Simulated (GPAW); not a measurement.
Two runs on PbI2 (P-3m1).

It takes space group P-3m1 (No. 164, trigonal). The conventional cell has a = 4.555 Å, b = 4.555 Å, c = 6.977 Å, α = 90.00°, β = 90.00°, γ = 120.00°. Nearest to Pb lie 6 I at 3.21 Å. Nearest to I lie 3 Pb at 3.21 Å. Farther neighbours and most contacts between anions are not listed.

```
Pb I
1.0
     4.55500    0.00000    0.00000
    -2.27750    3.94475    0.00000
     0.00000    0.00000    6.97700
Pb I
1 2
Direct
  0.00000 0.00000 0.00000
  0.33333 0.66667 0.26500
  0.66667 0.33333 0.73500
```

The cell and positions come from the Crystallography Open Database and are kept as given unless a step says otherwise. Spin-orbit coupling is left out unless a run names it.

The first (GPAW, G0W0 on PBE, PAW, 3×3×2 mesh, 196 bands, screening to 78 eV, Godby-Needs plasmon pole) moved the gap on the mesh from 2.20 eV to 2.97 eV.

Q: What gap does the second give (GPAW, one-shot Hartree-Fock on PBE, PAW, 3×3×2 mesh, static)?

7.77 eV, that is +4.79 eV from the first. Without screening, exchange opens the gap far too much.

The 3×3×2 mesh is coarse for this cell, which bears on the long-range parts of exchange and screening.

Measured cost of this study's runs, whether or not they are used above (GPAW, PbI2, 3 atoms, cutoff 450 eV), all on 4 MPI ranks of Arm Neoverse V1, shared host:

| run | level | k-mesh | bands | screening cutoff | frequencies | wall time |
| --- | --- | --- | --- | --- | --- | --- |
| SCF | PBE | 6×6×4 | – | – | – | 9.5 s |
| states at fixed density | PBE | 3×3×2 | 431 | – | – | 45 s |
| G0W0 | PBE | 3×3×2 | 196 | 78 eV | plasmon pole | 33 s |
| hybrid levels | Hartree-Fock on PBE | 3×3×2 | – | – | – | 3.2 s |

Each time is that of one step. Some steps read the files of earlier runs, which need not all be listed here.

[Paths, hosts, dates, memory and timing lines, banners, echoed tables and standing remarks are left out of the program output.]

[Logs are printed without paths, hosts, clocks, repeated set-up lines and the standing remarks that a program may print on its own settings, such as how far it seeks lower states.]

[Runs of the session that timed out or met a known fault of the program may be left out.]

[Hosts, paths, dates, database ids (printed as entryN), source tags and the programs' standing remarks are cut or masked in the printed files.]
